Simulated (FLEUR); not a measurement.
# EuO: which magnetic order is lowest, part 3 of 3

Aim: find out whether EuO carries moments, and which collinear order costs least.

FLEUR MaX-R8.1; LDA (VWN) with U = 6.7 eV, J = 0.7 eV on Eu f; all-electron FLAPW, Dirac cores, scalar-relativistic bands.

So far, largest spin moment in the muffin-tin sphere (μB): step 2 (order 1, typed as ferro +) 6.94; step 3 (order 2, typed as antiferro q=(0,1/2,1/2) +-) 6.91; step 4 (start 3: antiferro q=(0,0,1/2) +-) 6.92.

### Step 6. Ranking

Free energies are divided by the number of seeded atoms, so that cells of unlike size compare. Wavevectors q in the names are fractions of the primitive cell's reciprocal vectors.

Orders:

```
                     start                                  final state  typed order kept  energy over the lowest (meV a seeded atom)  largest sphere moment (μB)  net moment (μB a primitive cell)  mesh matched  CPU time (s)
                   ferro +  ferromagnetic, with opposed induced moments               yes                                           0                       6.944                                 7           yes         34.63
antiferro q=(0,1/2,1/2) +-                            antiferromagnetic               yes                                       22.04                       6.912                                 0           yes         253.6
  antiferro q=(0,0,1/2) +-                            antiferromagnetic               yes                                       18.86                       6.923                                 0           yes         223.5
```

### Step 7. Spin–orbit coupling, moments along [001]

Spin–orbit coupling ties the spins to the lattice and lets orbital moments form.

A new self-consistent run of the start ferro +, with the moments along z. Here n_mmp_mat seeds f states of whole m by Hund's three rules. The k list default-1 (kpts.xml, not shown) is a Γ-centred 8×8×8 mesh.

The input, inp.xml:

```
<?xml version="1.0" encoding="UTF-8" standalone="no"?>
<fleurInput fleurInputVersion="0.39">
   <comment>
      EuO
   </comment>
   <calculationSetup>
      <cutoffs Kmax="3.6" Gmax="10.8" GmaxXC="10.8" numbands="63"/>
      <scfLoop itmax="130" minDistance="0.0001" maxIterBroyd="15" imix="Anderson" alpha="0.05" precondParam="0.0" spinf="2.0" sdNocoIR="T"/>
      <coreElectrons ctail="T" frcor="F" kcrel="0" coretail_lmax="0"/>
      <xcFunctional name="vwn" relativisticCorrections="F"/>
      <magnetism jspins="2"/>
      <soc l_soc="T" theta="0.0" phi="0.0" spav="F"/>
      <expertModes spex="0" secvar="F"/>
      <geometryOptimization l_f="F" forcealpha="1.0" forcemix="BFGS" epsdisp="0.00001" epsforce="0.00001"/>
      <ldaU l_linMix="F" mixParam="0.05" spinf="1.0"/>
   </calculationSetup>
   <cell>
      <bzIntegration valenceElectrons="23.0" mode="hist" fermiSmearingEnergy="0.00110248">
         <kPointListSelection listName="default-1"/>
         <xi:include xmlns:xi="http://www.w3.org/2001/XInclude" href="kpts.xml"> </xi:include>
      </bzIntegration>
      <xi:include xmlns:xi="http://www.w3.org/2001/XInclude" href="sym.xml"> </xi:include>
      <bulkLattice scale="1.0">
         <bravaisMatrix>
            <row-1>    0.0000000000000000     4.8602811061649698     4.8602811061649698</row-1>
            <row-2>    4.8602811061649698     0.0000000000000000     4.8602811061649698</row-2>
            <row-3>    4.8602811061649698     4.8602811061649698     0.0000000000000000</row-3>
         </bravaisMatrix>
      </bulkLattice>
   </cell>
   <atomSpecies>
      <species name="Europium (7.000" element="Eu" atomicNumber="63">
         <mtSphere radius="2.8" gridPoints="925" logIncrement="0.014"/>
         <atomicCutoffs lmax="10" lnonsphr="8"/>
         <electronConfig flipSpins="F">
            <coreConfig>(1s1/2) (2s1/2) (2p1/2) (2p3/2) (3s1/2) (3p1/2) (3p3/2) (4s1/2) (3d3/2) (3d5/2) (4p1/2) (4p3/2) (4d3/2) (4d5/2)</coreConfig>
            <valenceConfig>(5s1/2) (5p1/2) (5p3/2) (6s1/2) (4f5/2) (4f7/2)</valenceConfig>
            <stateOccupation state="(4f5/2)" spinUp="3.0" spinDown="0.0"/>
            <stateOccupation state="(4f7/2)" spinUp="4.0" spinDown="0.0"/>
         </electronConfig>
         <energyParameters s="6" p="6" d="5" f="4"/>
         <ldaU l="3" U="6.7" J="0.7" l_amf="F"/>
         <lo type="SCLO" l="0" n="5" eDeriv="0"/>
         <lo type="SCLO" l="1" n="5" eDeriv="0"/>
      </species>
      <species name="Oxygen (O)" element="O" atomicNumber="8">
         <mtSphere radius="1.71" gridPoints="565" logIncrement="0.019"/>
         <atomicCutoffs lmax="6" lnonsphr="4"/>
         <electronConfig flipSpins="F">
            <coreConfig>(1s1/2)</coreConfig>
            <valenceConfig>(2s1/2) (2p1/2) (2p3/2)</valenceConfig>
            <stateOccupation state="(2p1/2)" spinUp="0.666667" spinDown="0.666667"/>
            <stateOccupation state="(2p3/2)" spinUp="1.333333" spinDown="1.333333"/>
         </electronConfig>
         <energyParameters s="2" p="2" d="3" f="4"/>
      </species>
   </atomSpecies>
   <atomGroups>
      <atomGroup species="Europium (7.000">
         <relPos label="                   1">.0000000000 .0000000000 .0000000000</relPos>
         <force calculate="T" relaxXYZ="TTT"/>
      </atomGroup>
      <atomGroup species="Oxygen (O)">
         <relPos label="                   2">1.000/2.000 1.000/2.000 1.000/2.000</relPos>
         <force calculate="T" relaxXYZ="TTT"/>
      </atomGroup>
   </atomGroups>
   <output dos="F" band="F" slice="F">
      <bandDOS minEnergy="-.5*Htr" maxEnergy="0.5*Htr" sigma="0.015" storeEVData="T"/>
      <plotting iplot="0" polar="F">
         <plot TwoD="T" vec1="  1.0  0.0  0.0" vec2="  0.0  1.0  0.0" vec3="  0.0  0.0  1.0" zero="  0.0  0.0  0.0" file="plot"/>
      </plotting>
      <moessbauerParams electricFieldGradient="F" isomerShift="F" coreHyperfine="F" valenceHyperfine="F"/>
   </output>
</fleurInput>
```

The input, crystal.txt:

```
EuO
&input film=F cartesian=F /
0.00000000000  2.57195000000  2.57195000000
2.57195000000  0.00000000000  2.57195000000
2.57195000000  2.57195000000  0.00000000000
1.8897261246
1.0 1.0 1.0

2
63 0.00000000000  0.00000000000  0.00000000000 : 7.000
8 0.50000000000  0.50000000000  0.50000000000

&soc 0.0000000 0.0000000 /
&kpt div1=8 div2=8 div3=8 gamma=T /
```

Command:

```bash
> OMP_NUM_THREADS=1 inpgen -f crystal.txt > inpgen.log  # inp.xml is then edited as shown
> OMP_NUM_THREADS=1 mpirun -n 4 fleur_MPI > fleur.log
```

Log:

```text
[banner, memory and clock lines left out]
Welcome to FLEUR        (www.flapw.de)
      MaX-Release 8.1          (www.max-centre.eu)

 ========== k-point set info ==========
 Selected k-point list: default-1
 k-point list type: mesh
 0 x 0 x 0
 Number of k points: 80

 [... set-up left out ...]
 Iteration:     1   Distance:      19.67989994 me/bohr^3
 Iteration:     2   Distance:      16.07220788 me/bohr^3
 Iteration:     3   Distance:       6.29084638 me/bohr^3
 Iteration:     4   Distance:       5.64274613 me/bohr^3
 Iteration:     5   Distance:       4.12342782 me/bohr^3
 Iteration:     6   Distance:       2.93512900 me/bohr^3
 Iteration:     7   Distance:       0.63431069 me/bohr^3
 Iteration:     8   Distance:       0.37760981 me/bohr^3
 Iteration:     9   Distance:       0.12707027 me/bohr^3
 Iteration:    10   Distance:       0.28164133 me/bohr^3
 Iteration:    11   Distance:       0.05371095 me/bohr^3
 Iteration:    12   Distance:       0.02466413 me/bohr^3
 Iteration:    13   Distance:       0.01537475 me/bohr^3
 Iteration:    14   Distance:       0.00150309 me/bohr^3
 Iteration:    15   Distance:       0.00092251 me/bohr^3
 Iteration:    16   Distance:       0.00081506 me/bohr^3
 Iteration:    17   Distance:       0.00051307 me/bohr^3
 Iteration:    18   Distance:       0.00007865 me/bohr^3

 ********************************************************************
 Run finished successfully
 Stop message:
   all done
 ********************************************************************

--- out.xml (last complete iteration) ---
<iteration numberForCurrentRun="   18" overallNumber="   18">
         [... left out ...]
         <bandgap value="0.0231222256" units="eV"/>
         <sumValenceSingleParticleEnergies value="-1.8615928828" units="Htr"/>
         <FermiEnergy value="0.3023298584" units="Htr"/>
         [... left out ...]
         <magneticMomentsInMTSpheres units="muBohr">
            <globalMagMoment atomType="1" vec="0.00000   0.00000   6.93635"/>
            <globalMagMoment atomType="2" vec="0.00000   0.00000  -0.08908"/>
         </magneticMomentsInMTSpheres>
         <orbitalMomentsInMTSpheres units="muBohr">
            <globalMagMoment atomType="1" vec="0.00000   0.00000  -0.02958"/>
            <globalMagMoment atomType="2" vec="0.00000   0.00000   0.00049"/>
         </orbitalMomentsInMTSpheres>
         [... left out ...]
         <totalEnergy value="   -10920.0571558205" units="Htr">
            <sumOfEigenvalues value="    -6702.0669399229">
               <coreElectrons value="-6700.2053470401"/>
               <valenceElectrons value="-1.8615928828"/>
            </sumOfEigenvalues>
         [... left out ...]
            <freeEnergy value="-10920.0571666516"/>
            <extrapolationTo0K value="-10920.0571612360"/>
         </totalEnergy>
         [... left out ...]
         <ldaUDensityMatrixConvergence>
            <distance spin="1" distance="0.000002"/>
            <distance spin="2" distance="0.000000"/>
         </ldaUDensityMatrixConvergence>
         <densityConvergence units="me/bohr^3">
            <chargeDensity spin="1" distance="0.0000550412"/>
            <chargeDensity spin="2" distance="0.0000419933"/>
            <overallChargeDensity distance="0.0000786460"/>
            <spinDensity distance="0.0000583159"/>
         </densityConvergence>
      </iteration>
```

Run time: 40 s. Hardware: 4 MPI ranks of Arm Neoverse V1, shared host; peak memory 0.29 GiB.

This step gave:

- free energy: -297149.8934 eV
- program's band gap on this mesh (in a metal only a level spacing): 0.02312 eV
- magnetization: 6.992 μB
- final state: ferromagnetic, with opposed induced moments
- largest moment: 6.936 μB
- orbital moment along the spin: -0.02958 μB

Orbital moment in the sphere, along the spin axis by atom:

```
atom  orbital moment in the sphere, along the spin axis (μB)
 Eu1                                                 -0.0296
  O2                                                  0.0005
```

### Step 8. Summary of results

```json
{
  "lowest state found": "ferromagnetic (typed ferro +)",
  "largest site spin moment": "6.94 μB",
  "next finished state": "antiferromagnetic, 18.9 meV a seeded atom higher",
  "orbital moment on the atom of largest spin, along its spin (spin–orbit run)": "-0.0296 μB",
  "spin plus orbital moment": "Eu 6.91 μB"
}
```

What this shows: The lowest state found is ferromagnetic, reached from the start ferro +, with moments up to 6.94 μB. The next finished state costs 19 meV a seeded atom. The shell is near half filling, where Hund's rules give no orbital moment. This is the lowest of 3 finished starts, no proof of the ground state. The f shell is half filled, so the spin-only picture is fair.

[Logs and program files are shortened in this print: banners, set-up blocks, solver, clock and traceback lines can be left out without a mark of their own.]

[Logs are printed without paths, hosts, clocks, repeated set-up lines and the standing remarks that a program may print on its own settings, such as how far it seeks lower states.]

[Hosts, paths, dates, database ids (printed as entryN), source tags and the programs' standing remarks are cut or masked in the printed files.]

[Where a cell is said to come from a database of computed structures, the database is the Materials Project.]
